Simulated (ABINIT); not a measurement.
# Zero-point renormalisation of the gap of BN by perturbation theory

Wanted: Fan–Migdal and Debye–Waller terms at the band edges of BN, and their convergence with the wavevector mesh.

Method: DFT LDA, scalar-relativistic, plane waves, PseudoDojo norm-conserving pseudopotentials, in ABINIT 10.8.3.

This is a report of a sequence of runs, with most program output left out.

**1. The starting structure**

It takes space group F-43m (No. 216, cubic). Conventional cell: a = 3.626 Å, b = 3.626 Å, c = 3.626 Å, α = 90.00°, β = 90.00°, γ = 90.00°. B has 4 N at 1.57 Å nearest. Nearest to N lie 4 B at 1.57 Å. Farther neighbours and most contacts between anions are not listed.

Coordinates:

```cif
data_structure
_symmetry_space_group_name_H-M 'F-43m'
_symmetry_Int_Tables_number 216
_cell_length_a 3.6260
_cell_length_b 3.6260
_cell_length_c 3.6260
_cell_angle_alpha 90.000
_cell_angle_beta 90.000
_cell_angle_gamma 90.000
_cell_volume 47.67
loop_
_atom_site_label
_atom_site_type_symbol
_atom_site_symmetry_multiplicity
_atom_site_Wyckoff_symbol
_atom_site_fract_x
_atom_site_fract_y
_atom_site_fract_z
_atom_site_occupancy
B1 B 4 a 0.00000 0.00000 0.00000 1
N1 N 4 c 0.75000 0.25000 0.75000 1
```

**2. Ground state**

The ground state, with its potential written out for the Sternheimer part of the self-energy.

gs.abi reads:

```
# ground state
tolvrs 1.0d-16
prtden 1
prtwf 1

# basis, mesh and filling
ecut 42.0
ngkpt 8 8 8
nshiftk 1
shiftk 0.0 0.0 0.0
istwfk *1
occopt 1
nband 4
nstep 100
diemac 9.0
prtebands 0
prtgsr 0

# cell and atoms
acell 3*1.0 Angstrom
rprim 
    -1.813001 0.0 1.813001
    0.0 1.813001 1.813001
    -1.813001 1.813001 0.0
ntypat 2
znucl 5 7
natom 2
typat 1 2
xred 
    0.0 0.0 0.0
    0.75 0.75 0.75
pp_dirpath "./pseudo"
pseudos "B.upf, N.upf"

prtpot 1
```

The run is started by

```bash
> OMP_NUM_THREADS=1 mpirun -n 5 abinit gs.abi > gs.log
```

Run time: 4.3 s. Hardware: 5 MPI ranks of Intel Xeon at 2.80GHz (Skylake/Cascade Lake), shared host; peak memory 0.07 GiB.

This step gave:

* free energy: -365.3171 eV
* volume per atom: 5.959 Å³
* pressure: -13.85 GPa

At -13.9 GPa the cell is away from the equilibrium volume of this level: left free, it would shrink.

**3. Phonons and first-order potentials**

Phonons and first-order potentials on the 4×4×4 mesh, with the field response for the long-range dipole terms.

dfpt.abi reads:

```
ndtset 9

# common to the responses
getwfk_filepath "gso_WFK"
nqpt 1
kptopt 3
rfphon 1
rfatpol 1 2
rfdir 1 1 1
tolvrs 1.0d-08
prtpot 1
prtwf 0
prepgkk 0

# d/dk
qpt1 0.0 0.0 0.0
kptopt1 2
rfphon1 0
rfelfd1 2
iscf1 -3
tolvrs1 0.0
tolwfr1 1.0d-18
prtwf1 1
prtpot1 0

# zone centre: displacements and field
qpt2 0.0 0.0 0.0
kptopt2 2
rfelfd2 3
getddk2 1

# the other wavevectors
qpt3 0.25 0.0 0.0
qpt4 0.5 0.0 0.0
qpt5 0.25 0.25 0.0
qpt6 0.5 0.25 0.0
qpt7 -0.25 0.25 0.0
qpt8 0.5 0.5 0.0
qpt9 -0.25 0.5 0.25
getwfq_filepath3 "gso_WFK"
getwfq_filepath4 "gso_WFK"
getwfq_filepath5 "gso_WFK"
getwfq_filepath6 "gso_WFK"
getwfq_filepath7 "gso_WFK"
getwfq_filepath8 "gso_WFK"
getwfq_filepath9 "gso_WFK"

# basis, mesh and filling
ecut 42.0
ngkpt 8 8 8
nshiftk 1
shiftk 0.0 0.0 0.0
istwfk *1
occopt 1
nband 4
nstep 100
diemac 9.0
prtebands 0
prtgsr 0

# cell and atoms
acell 3*1.0 Angstrom
rprim 
    -1.813001 0.0 1.813001
    0.0 1.813001 1.813001
    -1.813001 1.813001 0.0
ntypat 2
znucl 5 7
natom 2
typat 1 2
xred 
    0.0 0.0 0.0
    0.75 0.75 0.75
pp_dirpath "./pseudo"
pseudos "B.upf, N.upf"
```

The run is started by

```bash
> OMP_NUM_THREADS=1 mpirun -n 5 abinit dfpt.abi > dfpt.log
```

Run time: 11 min. Hardware: 5 MPI ranks; peak memory 0.11 GiB; 56 min of CPU time.

ε∞:

```
4.56 0.00 0.00
0.00 4.56 0.00
0.00 0.00 4.56
```

The ε∞ is isotropic, 4.56.

**4. Bands for the sum, k-mesh 4×4×4**

The sum over wavevectors needs wavefunctions at k + q, with a few empty bands.

nscf4_14.abi reads:

```
# bands on the mesh of the sum
iscf -2
getden_filepath "gso_DEN"
tolwfr 1.0d-16
nbdbuf 4
prtwf 1

# basis, mesh and filling
ecut 42.0
ngkpt 4 4 4
nshiftk 1
shiftk 0.0 0.0 0.0
istwfk *1
occopt 1
nband 18
nstep 100
diemac 9.0
prtebands 0
prtgsr 0

# cell and atoms
acell 3*1.0 Angstrom
rprim 
    -1.813001 0.0 1.813001
    0.0 1.813001 1.813001
    -1.813001 1.813001 0.0
ntypat 2
znucl 5 7
natom 2
typat 1 2
xred 
    0.0 0.0 0.0
    0.75 0.75 0.75
pp_dirpath "./pseudo"
pseudos "B.upf, N.upf"
```

The run is started by

```bash
> OMP_NUM_THREADS=1 mpirun -n 5 abinit nscf4_14.abi > nscf4_14.log
```

Elapsed: 3.4 s, on 5 MPI ranks; peak memory 0.07 GiB; 16 s of CPU time.

Numbers from this step:

* gap on the mesh of this run: 4.407 eV

**5. Self-energy, k-mesh 4×4×4, fine mesh 4×4×4**

The Fan–Migdal and Debye–Waller terms at the band edges. High empty bands enter by the Sternheimer equation, and the divergence of polar coupling at the zone centre is integrated analytically.

eph_q4.abi reads:

```
# electron-phonon self-energy
optdriver 7
eph_task 4
getddb_filepath "merged_DDB"
getdvdb_filepath "merged_DVDB"
getwfk_filepath "nscf4_14o_WFK"
getpot_filepath "gso_POT"
ddb_ngqpt 4 4 4
eph_ngqpt_fine 4 4 4
eph_stern 1
eph_intmeth 1
zcut 0.01 eV
tmesh 0.0 100.0 9
gw_qprange 0
symsigma 1
eph_frohl_ntheta 12
nfreqsp 241
freqspmax 2.4 eV
prtphdos 0
mixprec 1
boxcutmin 1.1
tolwfr 1.0d-14

# basis, mesh and filling
ecut 42.0
ngkpt 4 4 4
nshiftk 1
shiftk 0.0 0.0 0.0
istwfk *1
occopt 1
nband 14
nstep 100
diemac 9.0
prtebands 0
prtgsr 0

# cell and atoms
acell 3*1.0 Angstrom
rprim 
    -1.813001 0.0 1.813001
    0.0 1.813001 1.813001
    -1.813001 1.813001 0.0
ntypat 2
znucl 5 7
natom 2
typat 1 2
xred 
    0.0 0.0 0.0
    0.75 0.75 0.75
pp_dirpath "./pseudo"
pseudos "B.upf, N.upf"
```

mrgddb.in reads:

```
merged_DDB
merged
8
dfpto_DS2_DDB
dfpto_DS3_DDB
dfpto_DS4_DDB
dfpto_DS5_DDB
dfpto_DS6_DDB
dfpto_DS7_DDB
dfpto_DS8_DDB
dfpto_DS9_DDB
```

mrgdv.in reads:

```
merged_DVDB
merged
28
dfpto_DS2_POT1
dfpto_DS2_POT4
dfpto_DS3_POT1
dfpto_DS3_POT2
dfpto_DS3_POT4
dfpto_DS3_POT5
dfpto_DS4_POT1
dfpto_DS4_POT2
dfpto_DS4_POT4
dfpto_DS4_POT5
dfpto_DS5_POT1
dfpto_DS5_POT4
dfpto_DS6_POT1
dfpto_DS6_POT2
dfpto_DS6_POT3
dfpto_DS6_POT4
dfpto_DS6_POT5
dfpto_DS6_POT6
dfpto_DS7_POT1
dfpto_DS7_POT3
dfpto_DS7_POT4
dfpto_DS7_POT6
dfpto_DS8_POT1
dfpto_DS8_POT4
dfpto_DS9_POT1
dfpto_DS9_POT2
dfpto_DS9_POT4
dfpto_DS9_POT5
```

The run is started by

```bash
> OMP_NUM_THREADS=1 mpirun -n 5 abinit eph_q4.abi > eph_q4.log
```

The job ended after 4.5 s (5 MPI ranks; peak memory 0.08 GiB; 21 s of CPU time).

Bands 1 to 4 are filled; E_QP and Z are left blank where the level sits near a pole and the linearised equation fails. Self energy, by row:

| T (K) | k1 | k2 | k3 | band | E_KS (eV) | E_QP (eV) | E_QP - E_KS (eV) | Re Sigma(E_KS) (eV) | Im Sigma(E_KS) (eV) | Z | Fan-Migdal (eV) | Debye-Waller (eV) |
| --- | --- | --- | --- | --- | --- | --- | --- | --- | --- | --- | --- | --- |
| 0 | 0 | 0 | 0 | 2 | 7.888 | 8.061 | 0.173 | 0.259 | -0.001 | 0.67 | -2.078 | 2.337 |
| 0 | 0 | 0 | 0 | 3 | 7.888 | 8.061 | 0.173 | 0.259 | -0.001 | 0.67 | -2.078 | 2.337 |
| 0 | 0 | 0 | 0 | 4 | 7.888 | 8.061 | 0.173 | 0.259 | -0.001 | 0.67 | -2.078 | 2.337 |
| 0 | 0 | 0 | 0 | 5 | 16.59 | 16.39 | -0.198 | -0.314 | -0.003 | 0.631 | -1.809 | 1.494 |
| 0 | 0 | 0 | 0 | 6 | 16.59 | 16.39 | -0.198 | -0.314 | -0.003 | 0.631 | -1.809 | 1.494 |
| 0 | 0 | 0 | 0 | 7 | 16.59 | 16.39 | -0.198 | -0.314 | -0.003 | 0.631 | -1.809 | 1.494 |
| 300 | 0 | 0 | 0 | 2 | 7.888 | 8.062 | 0.174 | 0.262 | -0.001 | 0.665 | -2.339 | 2.6 |
| 300 | 0 | 0 | 0 | 3 | 7.888 | 8.062 | 0.174 | 0.262 | -0.001 | 0.665 | -2.339 | 2.6 |
| 300 | 0 | 0 | 0 | 4 | 7.888 | 8.062 | 0.174 | 0.262 | -0.001 | 0.665 | -2.339 | 2.6 |
| 300 | 0 | 0 | 0 | 5 | 16.59 | 16.39 | -0.201 | -0.323 | -0.003 | 0.622 | -1.966 | 1.642 |
| 300 | 0 | 0 | 0 | 6 | 16.59 | 16.39 | -0.201 | -0.323 | -0.003 | 0.622 | -1.966 | 1.642 |
| 300 | 0 | 0 | 0 | 7 | 16.59 | 16.39 | -0.201 | -0.323 | -0.003 | 0.622 | -1.966 | 1.642 |
| 600 | 0 | 0 | 0 | 2 | 7.888 | 8.066 | 0.178 | 0.284 | -0.001 | 0.627 | -3.313 | 3.597 |
| 600 | 0 | 0 | 0 | 3 | 7.888 | 8.066 | 0.178 | 0.284 | -0.001 | 0.627 | -3.313 | 3.597 |
| 600 | 0 | 0 | 0 | 4 | 7.888 | 8.066 | 0.178 | 0.284 | -0.001 | 0.627 | -3.313 | 3.597 |
| 600 | 0 | 0 | 0 | 5 | 16.59 | 16.38 | -0.213 | -0.374 | -0.004 | 0.57 | -2.6 | 2.226 |
| 600 | 0 | 0 | 0 | 6 | 16.59 | 16.38 | -0.213 | -0.374 | -0.004 | 0.57 | -2.6 | 2.226 |
| 600 | 0 | 0 | 0 | 7 | 16.59 | 16.38 | -0.213 | -0.374 | -0.004 | 0.57 | -2.6 | 2.226 |
| 0 | 0.5 | 0.5 | 0 | 3 | 3.001 | 3.159 | 0.158 | 0.265 | -0.006 | 0.598 | -1.335 | 1.6 |
| 0 | 0.5 | 0.5 | 0 | 4 | 3.001 | 3.159 | 0.158 | 0.265 | -0.006 | 0.598 | -1.335 | 1.6 |
| 0 | 0.5 | 0.5 | 0 | 5 | 12.29 | 12.07 | -0.221 | -0.358 | -0.006 | 0.617 | -0.696 | 0.338 |
| 300 | 0.5 | 0.5 | 0 | 3 | 3.001 | 3.16 | 0.159 | 0.278 | -0.007 | 0.571 | -1.497 | 1.776 |
| 300 | 0.5 | 0.5 | 0 | 4 | 3.001 | 3.16 | 0.159 | 0.278 | -0.007 | 0.571 | -1.497 | 1.776 |
| 300 | 0.5 | 0.5 | 0 | 5 | 12.29 | 12.07 | -0.222 | -0.362 | -0.006 | 0.614 | -0.733 | 0.371 |
| 600 | 0.5 | 0.5 | 0 | 3 | 3.001 | - | - | 0.346 | -0.012 | - | -2.101 | 2.447 |
| 600 | 0.5 | 0.5 | 0 | 4 | 3.001 | - | - | 0.346 | -0.012 | - | -2.101 | 2.447 |
| 600 | 0.5 | 0.5 | 0 | 5 | 12.29 | 12.07 | -0.228 | -0.391 | -0.007 | 0.583 | -0.895 | 0.503 |

Non-adiabatic Allen-Heine-Cardona theory, fixed cell. The shift of the fundamental gap, on the mass shell by temperature:

| temperature (K) | shift of the fundamental gap, on the mass shell (meV) |
| --- | --- |
| 0 | -617 |
| 100 | -617 |
| 200 | -617 |
| 300 | -624 |
| 400 | -636 |
| 500 | -653 |
| 600 | -675 |
| 700 | -700 |
| 800 | -729 |

**6. Self-energy, k-mesh 8×8×8, fine mesh 8×8×8**

A denser mesh for the sum, with the potentials interpolated from the coarse one.

eph_q8.abi, as its differences from eph_q4.abi of step 5:

```diff
@@ -5,6 +5,6 @@
 getdvdb_filepath "merged_DVDB"
-getwfk_filepath "nscf4_14o_WFK"
+getwfk_filepath "nscf8_14o_WFK"
 getpot_filepath "gso_POT"
 ddb_ngqpt 4 4 4
-eph_ngqpt_fine 4 4 4
+eph_ngqpt_fine 8 8 8
 eph_stern 1
@@ -25,3 +25,3 @@
 ecut 42.0
-ngkpt 4 4 4
+ngkpt 8 8 8
 nshiftk 1
```

The run is started by

```bash
> OMP_NUM_THREADS=1 mpirun -n 5 abinit eph_q8.abi > eph_q8.log
```

Elapsed: 6.8 s, on 5 MPI ranks; peak memory 0.09 GiB; 33 s of CPU time.

Bands 1 to 4 are filled; E_QP and Z are left blank where the level sits near a pole and the linearised equation fails. Self energy, by row:

| T (K) | k1 | k2 | k3 | band | E_KS (eV) | E_QP (eV) | E_QP - E_KS (eV) | Re Sigma(E_KS) (eV) | Im Sigma(E_KS) (eV) | Z | Fan-Migdal (eV) | Debye-Waller (eV) |
| --- | --- | --- | --- | --- | --- | --- | --- | --- | --- | --- | --- | --- |
| 0 | 0 | 0 | 0 | 2 | 7.888 | 8.067 | 0.179 | 0.211 | -0.001 | 0.847 | -2.194 | 2.406 |
| 0 | 0 | 0 | 0 | 3 | 7.888 | 8.067 | 0.179 | 0.211 | -0.001 | 0.847 | -2.194 | 2.406 |
| 0 | 0 | 0 | 0 | 4 | 7.888 | 8.067 | 0.179 | 0.211 | -0.001 | 0.847 | -2.194 | 2.406 |
| 0 | 0 | 0 | 0 | 5 | 16.59 | - | - | -0.147 | -0.014 | - | -1.679 | 1.532 |
| 0 | 0 | 0 | 0 | 6 | 16.59 | - | - | -0.147 | -0.014 | - | -1.679 | 1.532 |
| 0 | 0 | 0 | 0 | 7 | 16.59 | - | - | -0.147 | -0.014 | - | -1.679 | 1.532 |
| 300 | 0 | 0 | 0 | 2 | 7.888 | 8.069 | 0.181 | 0.215 | -0.001 | 0.842 | -2.543 | 2.758 |
| 300 | 0 | 0 | 0 | 3 | 7.888 | 8.069 | 0.181 | 0.215 | -0.001 | 0.842 | -2.543 | 2.758 |
| 300 | 0 | 0 | 0 | 4 | 7.888 | 8.069 | 0.181 | 0.215 | -0.001 | 0.842 | -2.543 | 2.758 |
| 300 | 0 | 0 | 0 | 5 | 16.59 | - | - | -0.156 | -0.015 | - | -1.885 | 1.729 |
| 300 | 0 | 0 | 0 | 6 | 16.59 | - | - | -0.156 | -0.015 | - | -1.885 | 1.729 |
| 300 | 0 | 0 | 0 | 7 | 16.59 | - | - | -0.156 | -0.015 | - | -1.885 | 1.729 |
| 600 | 0 | 0 | 0 | 2 | 7.888 | 8.085 | 0.197 | 0.244 | -0.002 | 0.806 | -3.653 | 3.897 |
| 600 | 0 | 0 | 0 | 3 | 7.888 | 8.085 | 0.197 | 0.244 | -0.002 | 0.806 | -3.653 | 3.897 |
| 600 | 0 | 0 | 0 | 4 | 7.888 | 8.085 | 0.197 | 0.244 | -0.002 | 0.806 | -3.653 | 3.897 |
| 600 | 0 | 0 | 0 | 5 | 16.59 | - | - | -0.205 | -0.019 | - | -2.596 | 2.391 |
| 600 | 0 | 0 | 0 | 6 | 16.59 | - | - | -0.205 | -0.019 | - | -2.596 | 2.391 |
| 600 | 0 | 0 | 0 | 7 | 16.59 | - | - | -0.205 | -0.019 | - | -2.596 | 2.391 |
| 0 | 0.5 | 0.5 | 0 | 3 | 3.001 | - | - | 0.008 | -0.208 | - | -1.637 | 1.645 |
| 0 | 0.5 | 0.5 | 0 | 4 | 3.001 | - | - | 0.008 | -0.208 | - | -1.637 | 1.645 |
| 0 | 0.5 | 0.5 | 0 | 5 | 12.29 | 12.09 | -0.208 | -0.235 | -0.001 | 0.885 | -0.582 | 0.346 |
| 300 | 0.5 | 0.5 | 0 | 3 | 3.001 | - | - | 0.008 | -0.213 | - | -1.872 | 1.881 |
| 300 | 0.5 | 0.5 | 0 | 4 | 3.001 | - | - | 0.008 | -0.213 | - | -1.872 | 1.881 |
| 300 | 0.5 | 0.5 | 0 | 5 | 12.29 | 12.08 | -0.212 | -0.241 | -0.001 | 0.882 | -0.632 | 0.391 |
| 600 | 0.5 | 0.5 | 0 | 3 | 3.001 | - | - | -0.002 | -0.239 | - | -2.649 | 2.647 |
| 600 | 0.5 | 0.5 | 0 | 4 | 3.001 | - | - | -0.002 | -0.239 | - | -2.649 | 2.647 |
| 600 | 0.5 | 0.5 | 0 | 5 | 12.29 | 12.06 | -0.238 | -0.275 | -0.002 | 0.863 | -0.816 | 0.541 |

Non-adiabatic Allen-Heine-Cardona theory, fixed cell. Table of shift of the fundamental gap, on the mass shell by temperature:

| temperature (K) | shift of the fundamental gap, on the mass shell (meV) |
| --- | --- |
| 0 | -446 |
| 100 | -446 |
| 200 | -449 |
| 300 | -456 |
| 400 | -471 |
| 500 | -492 |
| 600 | -519 |
| 700 | -551 |
| 800 | -585 |

On the mass shell the zero-point shift moves by +171 meV from the mesh before.

**7. The electron–phonon self-energy, k-mesh 16×16×16, fine mesh 16×16×16**

eph_q16.abi, as its differences from eph_q8.abi of step 6:

```diff
@@ -5,6 +5,6 @@
 getdvdb_filepath "merged_DVDB"
-getwfk_filepath "nscf8_14o_WFK"
+getwfk_filepath "nscf16_14o_WFK"
 getpot_filepath "gso_POT"
 ddb_ngqpt 4 4 4
-eph_ngqpt_fine 8 8 8
+eph_ngqpt_fine 16 16 16
 eph_stern 1
@@ -25,3 +25,3 @@
 ecut 42.0
-ngkpt 8 8 8
+ngkpt 16 16 16
 nshiftk 1
```

The run is started by

```bash
> OMP_NUM_THREADS=1 mpirun -n 5 abinit eph_q16.abi > eph_q16.log
```

The job ended after 20 s (5 MPI ranks; peak memory 0.12 GiB; 97 s of CPU time).

Bands 1 to 4 are filled; E_QP and Z are left blank where the level sits near a pole and the linearised equation fails. Self energy, by row:

| T (K) | k1 | k2 | k3 | band | E_KS (eV) | E_QP (eV) | E_QP - E_KS (eV) | Re Sigma(E_KS) (eV) | Im Sigma(E_KS) (eV) | Z | Fan-Migdal (eV) | Debye-Waller (eV) |
| --- | --- | --- | --- | --- | --- | --- | --- | --- | --- | --- | --- | --- |
| 0 | 0 | 0 | 0 | 2 | 7.888 | 8.05 | 0.162 | 0.198 | -0.002 | 0.818 | -2.226 | 2.424 |
| 0 | 0 | 0 | 0 | 3 | 7.888 | 8.05 | 0.162 | 0.198 | -0.002 | 0.818 | -2.226 | 2.424 |
| 0 | 0 | 0 | 0 | 4 | 7.888 | 8.05 | 0.162 | 0.198 | -0.002 | 0.818 | -2.226 | 2.424 |
| 0 | 0 | 0 | 0 | 5 | 16.59 | - | - | -0.193 | -0.222 | - | -1.735 | 1.542 |
| 0 | 0 | 0 | 0 | 6 | 16.59 | - | - | -0.193 | -0.222 | - | -1.735 | 1.542 |
| 0 | 0 | 0 | 0 | 7 | 16.59 | - | - | -0.193 | -0.222 | - | -1.735 | 1.542 |
| 300 | 0 | 0 | 0 | 2 | 7.888 | 8.051 | 0.162 | 0.202 | -0.002 | 0.802 | -2.638 | 2.841 |
| 300 | 0 | 0 | 0 | 3 | 7.888 | 8.051 | 0.162 | 0.202 | -0.002 | 0.802 | -2.638 | 2.841 |
| 300 | 0 | 0 | 0 | 4 | 7.888 | 8.051 | 0.162 | 0.202 | -0.002 | 0.802 | -2.638 | 2.841 |
| 300 | 0 | 0 | 0 | 5 | 16.59 | - | - | -0.211 | -0.235 | - | -1.985 | 1.774 |
| 300 | 0 | 0 | 0 | 6 | 16.59 | - | - | -0.211 | -0.235 | - | -1.985 | 1.774 |
| 300 | 0 | 0 | 0 | 7 | 16.59 | - | - | -0.211 | -0.235 | - | -1.985 | 1.774 |
| 600 | 0 | 0 | 0 | 2 | 7.888 | 8.044 | 0.156 | 0.227 | -0.005 | 0.688 | -3.834 | 4.061 |
| 600 | 0 | 0 | 0 | 3 | 7.888 | 8.044 | 0.156 | 0.227 | -0.005 | 0.688 | -3.834 | 4.061 |
| 600 | 0 | 0 | 0 | 4 | 7.888 | 8.044 | 0.156 | 0.227 | -0.005 | 0.688 | -3.834 | 4.061 |
| 600 | 0 | 0 | 0 | 5 | 16.59 | - | - | -0.291 | -0.312 | - | -2.772 | 2.48 |
| 600 | 0 | 0 | 0 | 6 | 16.59 | - | - | -0.291 | -0.312 | - | -2.772 | 2.48 |
| 600 | 0 | 0 | 0 | 7 | 16.59 | - | - | -0.291 | -0.312 | - | -2.772 | 2.48 |
| 0 | 0.5 | 0.5 | 0 | 3 | 3.001 | - | - | 0.074 | -0.215 | - | -1.584 | 1.658 |
| 0 | 0.5 | 0.5 | 0 | 4 | 3.001 | - | - | 0.074 | -0.215 | - | -1.584 | 1.658 |
| 0 | 0.5 | 0.5 | 0 | 5 | 12.29 | 12.11 | -0.188 | -0.209 | -0.001 | 0.902 | -0.557 | 0.349 |
| 300 | 0.5 | 0.5 | 0 | 3 | 3.001 | - | - | 0.076 | -0.224 | - | -1.86 | 1.936 |
| 300 | 0.5 | 0.5 | 0 | 4 | 3.001 | - | - | 0.076 | -0.224 | - | -1.86 | 1.936 |
| 300 | 0.5 | 0.5 | 0 | 5 | 12.29 | 12.1 | -0.193 | -0.215 | -0.001 | 0.896 | -0.616 | 0.401 |
| 600 | 0.5 | 0.5 | 0 | 3 | 3.001 | - | - | 0.074 | -0.263 | - | -2.682 | 2.756 |
| 600 | 0.5 | 0.5 | 0 | 4 | 3.001 | - | - | 0.074 | -0.263 | - | -2.682 | 2.756 |
| 600 | 0.5 | 0.5 | 0 | 5 | 12.29 | 12.08 | -0.216 | -0.255 | -0.002 | 0.846 | -0.816 | 0.561 |

Non-adiabatic Allen-Heine-Cardona theory, fixed cell. The shift of the fundamental gap, on the mass shell by temperature:

| temperature (K) | shift of the fundamental gap, on the mass shell (meV) |
| --- | --- |
| 0 | -407 |
| 100 | -407 |
| 200 | -410 |
| 300 | -417 |
| 400 | -432 |
| 500 | -454 |
| 600 | -482 |
| 700 | -513 |
| 800 | -548 |

On the mass shell the zero-point shift moves by +39 meV from the mesh before.

**8. Bands for the sum, k-mesh 24×24×24**

Against step 4, at the same geometry, the k-mesh changes.

nscf24_14.abi, as its differences from nscf4_14.abi of step 4:

```diff
@@ -9,3 +9,3 @@
 ecut 42.0
-ngkpt 4 4 4
+ngkpt 24 24 24
 nshiftk 1
```

The mesh is denser.

The run is started by

```bash
> OMP_NUM_THREADS=1 mpirun -n 5 abinit nscf24_14.abi > nscf24_14.log
```

Run time: 45 s. Hardware: 5 MPI ranks; peak memory 0.09 GiB; 3.7 min of CPU time.

**9. The electron–phonon self-energy, k-mesh 24×24×24, fine mesh 24×24×24**

eph_q24.abi, as its differences from eph_q16.abi of step 7:

```diff
@@ -5,6 +5,6 @@
 getdvdb_filepath "merged_DVDB"
-getwfk_filepath "nscf16_14o_WFK"
+getwfk_filepath "nscf24_14o_WFK"
 getpot_filepath "gso_POT"
 ddb_ngqpt 4 4 4
-eph_ngqpt_fine 16 16 16
+eph_ngqpt_fine 24 24 24
 eph_stern 1
@@ -25,3 +25,3 @@
 ecut 42.0
-ngkpt 16 16 16
+ngkpt 24 24 24
 nshiftk 1
```

The run is started by

```bash
> OMP_NUM_THREADS=1 mpirun -n 5 abinit eph_q24.abi > eph_q24.log
```

The job ended after 49 s (5 MPI ranks; peak memory 0.18 GiB; 4 min of CPU time).

Bands 1 to 4 are filled; E_QP and Z are left blank where the level sits near a pole and the linearised equation fails. Self energy, by row:

| T (K) | k1 | k2 | k3 | band | E_KS (eV) | E_QP (eV) | E_QP - E_KS (eV) | Re Sigma(E_KS) (eV) | Im Sigma(E_KS) (eV) | Z | Fan-Migdal (eV) | Debye-Waller (eV) |
| --- | --- | --- | --- | --- | --- | --- | --- | --- | --- | --- | --- | --- |
| 0 | 0 | 0 | 0 | 2 | 7.888 | 8.043 | 0.155 | 0.197 | -0.003 | 0.787 | -2.231 | 2.428 |
| 0 | 0 | 0 | 0 | 3 | 7.888 | 8.043 | 0.155 | 0.197 | -0.003 | 0.787 | -2.231 | 2.428 |
| 0 | 0 | 0 | 0 | 4 | 7.888 | 8.043 | 0.155 | 0.197 | -0.003 | 0.787 | -2.231 | 2.428 |
| 0 | 0 | 0 | 0 | 5 | 16.59 | - | - | -0.323 | -0.275 | - | -1.867 | 1.544 |
| 0 | 0 | 0 | 0 | 6 | 16.59 | - | - | -0.323 | -0.275 | - | -1.867 | 1.544 |
| 0 | 0 | 0 | 0 | 7 | 16.59 | - | - | -0.323 | -0.275 | - | -1.867 | 1.544 |
| 300 | 0 | 0 | 0 | 2 | 7.888 | 8.046 | 0.158 | 0.202 | -0.004 | 0.783 | -2.667 | 2.869 |
| 300 | 0 | 0 | 0 | 3 | 7.888 | 8.046 | 0.158 | 0.202 | -0.004 | 0.783 | -2.667 | 2.869 |
| 300 | 0 | 0 | 0 | 4 | 7.888 | 8.046 | 0.158 | 0.202 | -0.004 | 0.783 | -2.667 | 2.869 |
| 300 | 0 | 0 | 0 | 5 | 16.59 | - | - | -0.33 | -0.292 | - | -2.12 | 1.789 |
| 300 | 0 | 0 | 0 | 6 | 16.59 | - | - | -0.33 | -0.292 | - | -2.12 | 1.789 |
| 300 | 0 | 0 | 0 | 7 | 16.59 | - | - | -0.33 | -0.292 | - | -2.12 | 1.789 |
| 600 | 0 | 0 | 0 | 2 | 7.888 | 8.088 | 0.2 | 0.233 | -0.016 | 0.859 | -3.883 | 4.116 |
| 600 | 0 | 0 | 0 | 3 | 7.888 | 8.088 | 0.2 | 0.233 | -0.016 | 0.859 | -3.883 | 4.116 |
| 600 | 0 | 0 | 0 | 4 | 7.888 | 8.088 | 0.2 | 0.233 | -0.016 | 0.859 | -3.883 | 4.116 |
| 600 | 0 | 0 | 0 | 5 | 16.59 | - | - | -0.381 | -0.366 | - | -2.891 | 2.511 |
| 600 | 0 | 0 | 0 | 6 | 16.59 | - | - | -0.381 | -0.366 | - | -2.891 | 2.511 |
| 600 | 0 | 0 | 0 | 7 | 16.59 | - | - | -0.381 | -0.366 | - | -2.891 | 2.511 |
| 0 | 0.5 | 0.5 | 0 | 3 | 3.001 | - | - | 0.113 | -0.216 | - | -1.547 | 1.66 |
| 0 | 0.5 | 0.5 | 0 | 4 | 3.001 | - | - | 0.113 | -0.216 | - | -1.547 | 1.66 |
| 0 | 0.5 | 0.5 | 0 | 5 | 12.29 | 12.11 | -0.18 | -0.205 | -0.001 | 0.877 | -0.555 | 0.349 |
| 300 | 0.5 | 0.5 | 0 | 3 | 3.001 | - | - | 0.115 | -0.226 | - | -1.839 | 1.954 |
| 300 | 0.5 | 0.5 | 0 | 4 | 3.001 | - | - | 0.115 | -0.226 | - | -1.839 | 1.954 |
| 300 | 0.5 | 0.5 | 0 | 5 | 12.29 | 12.11 | -0.189 | -0.212 | -0.002 | 0.894 | -0.616 | 0.405 |
| 600 | 0.5 | 0.5 | 0 | 3 | 3.001 | - | - | 0.113 | -0.269 | - | -2.68 | 2.793 |
| 600 | 0.5 | 0.5 | 0 | 4 | 3.001 | - | - | 0.113 | -0.269 | - | -2.68 | 2.793 |
| 600 | 0.5 | 0.5 | 0 | 5 | 12.29 | - | - | -0.244 | -0.016 | - | -0.812 | 0.568 |

Non-adiabatic Allen-Heine-Cardona theory, fixed cell. Shift of the fundamental gap, on the mass shell against temperature:

| temperature (K) | shift of the fundamental gap, on the mass shell (meV) |
| --- | --- |
| 0 | -402 |
| 100 | -403 |
| 200 | -405 |
| 300 | -414 |
| 400 | -429 |
| 500 | -450 |
| 600 | -477 |
| 700 | -508 |
| 800 | -541 |

On the mass shell the zero-point shift moves by +5 meV from the mesh before.

(Part 1 of 2 ends here.)

[Launcher and loader lines and one remark on files are left out of these logs.]

[Logs are printed without paths, hosts, clocks, repeated set-up lines and the standing remarks that a program may print on its own settings, such as how far it seeks lower states.]

[Hosts, paths, dates, database ids (printed as entryN), source tags and the programs' standing remarks are cut or masked in the printed files.]
